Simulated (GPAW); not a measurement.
# Dielectric function and optical constants of BaO

Aim: the dielectric function of BaO, and the optical constants that follow from it. The cell comes from an older database entry, whose edges can differ from later determinations, mostly by under a per cent.

Calculated with GPAW 26.7.0; DFT, PBE, plane-wave PAW (GPAW data sets), scalar-relativistic, RPA, optical limit.

Most raw output is cut from this account.

The database entry behind the starting cell differs from later determinations by our own check (about 0.7 % short), so it need not match the best structure at ambient conditions.

## 1. The starting structure

The structure is cubic, space group Fm-3m (No. 225). The conventional cell has a = 5.500 Å, b = 5.500 Å, c = 5.500 Å, α = 90.00°, β = 90.00°, γ = 90.00°. Ba has 6 O at 2.75 Å nearest. O has 6 Ba at 2.75 Å nearest. Farther neighbours and most contacts between anions are not listed.

As a file:

```cif
data_structure
_symmetry_space_group_name_H-M 'P 1'
_symmetry_Int_Tables_number 1
_cell_length_a 3.8891
_cell_length_b 3.8891
_cell_length_c 3.8891
_cell_angle_alpha 60.000
_cell_angle_beta 60.000
_cell_angle_gamma 60.000
_cell_volume 41.59
loop_
_atom_site_label
_atom_site_type_symbol
_atom_site_fract_x
_atom_site_fract_y
_atom_site_fract_z
_atom_site_occupancy
Ba1 Ba 0.00000 0.00000 0.00000 1
O2 O 0.50000 0.50000 0.50000 1
```

## 2. Ground state

The self-consistent density comes first; it also tells whether there is a gap, which decides the occupations and the need for a Drude term.

This step: DFT, PBE, plane-wave PAW (GPAW data sets), scalar-relativistic, ground state (GPAW 26.7.0).

gs.py

```python
from ase import Atoms
from ase.dft.bandgap import bandgap
from gpaw import GPAW, PW, FermiDirac

atoms = Atoms(['Ba', 'O'],
              cell=[[0.000000000000, 2.750000000000, 2.750000000000],
                    [2.750000000000, 0.000000000000, 2.750000000000],
                    [2.750000000000, 2.750000000000, 0.000000000000]],
              scaled_positions=[[0.000000000000, 0.000000000000, 0.000000000000],
                                [0.500000000000, 0.500000000000, 0.500000000000]],
              pbc=[True, True, True])
atoms.calc = GPAW(mode=PW(500), xc='PBE', kpts={'size': (7, 7, 7), 'gamma': True},
                  occupations=FermiDirac(0.05), maxiter=150, txt='gs.txt')
print('energy (eV)', atoms.get_potential_energy())
print('Fermi level (eV)', atoms.calc.get_fermi_level())
print('valence electrons', atoms.calc.get_number_of_electrons())
print('gap (eV)', bandgap(atoms.calc, output=None)[0])
print('direct gap (eV)', bandgap(atoms.calc, direct=True, output=None)[0])
atoms.calc.write('gs.gpw')
```

Run with:

```bash
> OMP_NUM_THREADS=1 python gs.py
```

Elapsed: 6.9 s, on 1 thread of Arm Neoverse V1, shared host; peak memory 0.13 GiB.

Read-outs, printed or worked out from the files:

```
energy                 : -11.57 eV
Fermi energy           : 8.429 eV
gap on the k-mesh      : 2.067 eV
direct gap on the mesh : 2.231 eV
electrons              : 16
```

There is a gap, 2.07 eV on this mesh (points off the mesh can give less), so no carriers' term is needed.

## 3. Bands for the response

At the fixed density, many empty bands are solved on the mesh of the response, since the spectrum sums over them.

This step: DFT, PBE, plane-wave PAW (GPAW data sets), scalar-relativistic, bands at fixed density (GPAW 26.7.0).

nscf.py

```python
from ase.dft.bandgap import bandgap
from gpaw import GPAW, FermiDirac

calc = GPAW('gs.gpw').fixed_density(kpts={'size': (11, 11, 11), 'gamma': True}, nbands=36, convergence={'bands': 30},
                                    occupations=FermiDirac(0.001), txt='nscf.txt')
print('gap (eV)', bandgap(calc, output=None)[0])
print('direct gap (eV)', bandgap(calc, direct=True, output=None)[0])
print('top band over the Fermi level (eV)', min(calc.get_eigenvalues(kpt=k)[29] for k in range(len(calc.get_ibz_k_points()))) - calc.get_fermi_level())
calc.write('full.gpw', mode='all')
```

Run with:

```bash
> OMP_NUM_THREADS=1 python nscf.py
```

The job ended after 52 s (1 thread; peak memory 0.18 GiB).

Numbers from this step:

```
gap on the k-mesh      : 1.979 eV
direct gap on the mesh : 2.067 eV
```

## 4. Dielectric function, RPA

Local fields let the induced charge screen the field inside the cell, which as a rule lowers ε, most along directions where the density is uneven.

This step: DFT, PBE, plane-wave PAW (GPAW data sets), scalar-relativistic, RPA, optical limit (GPAW 26.7.0).

df.py

```python
from gpaw.response.df import DielectricFunction

df = DielectricFunction('full.gpw', frequencies={'type': 'nonlinear', 'domega0': 0.03, 'omega2': 8},
                        ecut=50,
                        eta=0.15,
                        nbands=30,
                        txt='df.txt')
for direction in ['x', 'z']:
    df.get_dielectric_function(xc='RPA', direction=direction, filename=f'df_{direction}.csv')
```

Run with:

```bash
> OMP_NUM_THREADS=1 python df.py
```

The job ended after 8.7 s (1 thread; peak memory 0.23 GiB).

Numbers from this step:

```
electronic dielectric constant ε∞, mean over x, y and z (by symmetry where fewer were run) : 4.085
main peak of Im epsilon, first axis                                                        : 7.608 eV
centre of weight of the strongest loss peak in the window                                  : 10.91 eV
```

Values under the direct gap are tails of Lorentzian lines. Table of Im ε, E ∥ x or z by photon energy; read off at these points:

```tsv
photon energy (eV)	Im ε, E ∥ x or z
0.000	0
0.250	0.00643
0.500	0.0132
0.750	0.0209
1.000	0.0301
1.250	0.0422
1.500	0.0605
1.750	0.0951
2.000	0.200
2.250	0.397
2.500	0.780
2.750	0.717
3.000	0.863
3.250	0.917
3.500	0.807
3.750	0.963
4.000	1.21
4.250	1.01
4.500	1.64
4.750	1.63
5.000	1.82
5.250	2.29
5.500	2.13
5.750	2.71
6.000	3.12
6.250	3.93
6.500	4.45
6.656	4.86
6.750	4.54
7.000	4.23
7.250	4.61
7.500	5.53
7.612	5.81
7.750	5.63
8.000	5.21
8.250	3.83
8.454	4.33
8.500	4.23
8.750	3.67
9.000	3.48
9.250	3.35
9.500	2.88
9.750	2.48
10.000	2.16
10.250	1.63
10.500	1.39
10.750	1.03
11.000	0.980
11.250	0.757
11.500	0.664
11.750	0.735
12.000	0.982
12.250	1.36
12.500	1.28
12.750	0.976
13.000	1.24
13.169	1.53
13.250	1.43
13.500	1.23
13.750	1.18
```

Re ε, E ∥ x or z against photon energy:

```tsv
photon energy (eV)	Re ε, E ∥ x or z
0.0	4.08
0.5	4.11
1.0	4.18
1.5	4.32
2.0	4.62
2.5	4.75
3.0	4.63
3.5	4.50
4.0	4.60
4.5	5.14
5.0	5.17
5.5	5.10
6.0	5.01
6.5	4.53
7.0	3.67
7.5	3.28
8.0	0.489
8.5	0.507
9.0	0.362
9.5	-0.373
10.0	-0.547
10.5	-0.170
11.0	0.305
11.5	0.821
12.0	1.44
12.5	1.02
13.0	1.54
13.5	1.14
```

Refractive index n and extinction k against photon energy:

```tsv
photon energy (eV)	n	k
0.0	2.02	0
0.5	2.03	0.00326
1.0	2.04	0.00736
1.5	2.08	0.0146
2.0	2.15	0.0465
2.5	2.19	0.178
3.0	2.16	0.200
3.5	2.13	0.189
4.0	2.16	0.280
4.5	2.30	0.357
5.0	2.31	0.394
5.5	2.30	0.463
6.0	2.34	0.669
6.5	2.33	0.954
7.0	2.15	0.982
7.5	2.20	1.25
8.0	1.69	1.54
8.5	1.54	1.37
9.0	1.39	1.25
9.5	1.13	1.28
10.0	0.916	1.18
10.5	0.785	0.887
11.0	0.816	0.601
11.5	0.969	0.343
12.0	1.26	0.389
12.5	1.15	0.555
13.0	1.32	0.467
13.5	1.19	0.520
```

The loss function −Im 1/ε at q → 0, E ∥ x or z has structure finer than the step of the table below, so its rows give means over 0.5 eV, whole bins alone (the curve runs from 0 to 14.0 eV). Peaks (eV: height): 11.18: 0.976, 12.59: 0.496, 13.34: 0.456.

Values under the direct gap are tails of Lorentzian lines. Loss function −Im 1/ε at q → 0, E ∥ x or z against energy loss; means over each step:

```tsv
energy loss (eV)	loss function −Im 1/ε at q → 0, E ∥ x or z
0.5	7.9e-4
1.0	0.00175
1.5	0.00336
2.0	0.0105
2.5	0.0316
3.0	0.0386
3.5	0.0398
4.0	0.0479
4.5	0.0547
5.0	0.0648
5.5	0.0732
6.0	0.0858
6.5	0.113
7.0	0.138
7.5	0.141
8.0	0.200
8.5	0.242
9.0	0.285
9.5	0.346
10.0	0.465
10.5	0.744
11.0	0.945
11.5	0.614
12.0	0.347
12.5	0.451
13.0	0.362
13.5	0.439
```

Values under the direct gap are tails of Lorentzian lines. The Im ε, E ∥ x or z by photon energy; read off at these points:

```tsv
photon energy (eV)	without local fields	with local fields
0.00	0	0
0.50	0.0145	0.0132
1.00	0.0329	0.0301
1.50	0.0662	0.0605
2.00	0.218	0.200
2.50	0.857	0.780
3.00	0.949	0.863
3.50	0.887	0.807
4.00	1.31	1.21
4.50	1.79	1.64
5.00	1.98	1.82
5.50	2.30	2.13
6.00	3.33	3.12
6.50	4.70	4.45
6.66	5.10	4.85
7.00	4.53	4.23
7.50	5.96	5.53
7.61	6.23	5.80
8.00	5.52	5.21
8.50	4.60	4.23
9.00	3.86	3.48
9.50	3.09	2.88
10.00	2.27	2.16
10.50	1.43	1.39
11.00	1.04	0.980
11.50	0.753	0.664
12.00	1.08	0.982
12.50	1.38	1.28
13.00	1.63	1.24
13.50	2.13	1.23
```

At chosen wavelengths:

```tsv
wavelength (nm)	n	k	R (%)	1/α
800	2.08	0.016	12.3	4.0 µm
633	2.14	0.040	13.2	1.3 µm
450	2.11	0.168	13.0	213 nm
405	2.15	0.213	13.8	151 nm
365	2.12	0.208	13.2	140 nm
308	2.16	0.275	14.1	89 nm
193	2.35	0.924	22.1	17 nm
```

Below the direct gap, k and the depth come from the tails of the Lorentzian lines, not from transitions.

Rows near the edge hang on the gap, which this functional as a rule makes too small, and phonon-assisted absorption is left out.

## 5. Results

```
electronic dielectric constant ε∞, mean over x, y and z (by symmetry where fewer were run) (RPA) : 4.08
main peak of Im epsilon, first axis                                                              : 7.61 eV
centre of weight of the strongest loss peak in the window, first axis                            : 10.9 eV
```

What this shows: At this level (PBE, RPA) BaO has ε∞ = 4.08 and n = 2.03 at 1550 nm, and Im ε peaks at 7.6 eV. On the mesh the gap is 1.98 eV and the least direct gap 2.07 eV, so on this mesh the band edges lie at different points. Local fields change the static value along x from 4.47 to 4.08 (-9 %). Distinct maxima of Im ε, read by a parabola through the highest points, lie at 6.65 eV (4.9), 7.61 eV (5.8), 8.44 eV (4.3) and 13.16 eV (1.5). Excitons and phonon-assisted transitions are missing; PBE gaps are as a rule too small, which pulls the onset down and ε∞ up. Spin-orbit coupling is left out although heavy atoms are present. The sum runs over mesh points, so small or evenly spaced maxima can still be ripples of the mesh. In this version of GPAW the matrix elements of the optical limit are incomplete, which can lower ε − 1 by up to a tenth where first-row anions or d states rule, and shift it by more in d metals.

[Machine, clock and banner lines and Python warnings are left out of the logs.]

[Logs are printed without paths, hosts, clocks, repeated set-up lines and the standing remarks that a program may print on its own settings, such as how far it seeks lower states.]

[Hosts, paths, dates, database ids (printed as entryN), source tags and the programs' standing remarks are cut or masked in the printed files.]
